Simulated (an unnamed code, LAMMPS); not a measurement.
## Glassy B2O3 (120 atoms): a reference run and its variants

Density of this cell: 1.80 g/cm³. The cell holds 120 atoms: 48 B and 72 O. Cell: a = 11.551 Å, b = 11.551 Å, c = 11.551 Å, α = 90.0°, β = 90.0°, γ = 90.0°. 120 atoms (48 B, 72 O) placed at random at 1.8 g/cm³, melted at 3000 K for 20 ps at fixed volume with the Buckingham and Coulomb pair potential of Guillot and Sator (Geochim. Cosmochim. Acta 71, 1249 (2007)) with the boron terms of Wang et al. (J. Non-Cryst. Solids 498, 294 (2018)). Quenched from 3000 K to 300 K at 20 K/ps and fixed volume, held 5 ps. The starting density is a measured one.

Geometry: as built.

Reference run: Kohn-Sham DFT, PBE, PAW (set soft_2), plane waves (unnamed code), cutoff 420 eV, Γ point, fermi-dirac smearing of 0.05 eV.

* r.m.s. force component: 0.8386 eV/Å
* pressure: -9.013 GPa
* gap (highest filled to lowest empty level): 4.575 eV
* SCF cycles: 9
* time: 11 s on 4 threads of Intel Xeon 6975P-C (Granite Rapids), shared host

Variants, in no order:
A. cutoff 200 eV
B. support functions medium
C. k-mesh 2×2×2
D. cutoff 300 eV

Q: Order the variants from the smallest to the largest r.m.s. change of the forces.

B, C, D, A.

```csv
variant,"Δ force, r.m.s. (meV/Å)",share of r.m.s. force (%)
B. support functions medium,0.663,0.0791
C. k-mesh 2×2×2,1.75,0.209
D. cutoff 300 eV,44.8,5.34
A. cutoff 200 eV,242,28.8
```

[Logs are printed without paths, hosts, clocks, repeated set-up lines and the standing remarks that a program may print on its own settings, such as how far it seeks lower states.]

[Hosts, paths, dates, database ids (printed as entryN), source tags and the programs' standing remarks are cut or masked in the printed files.]
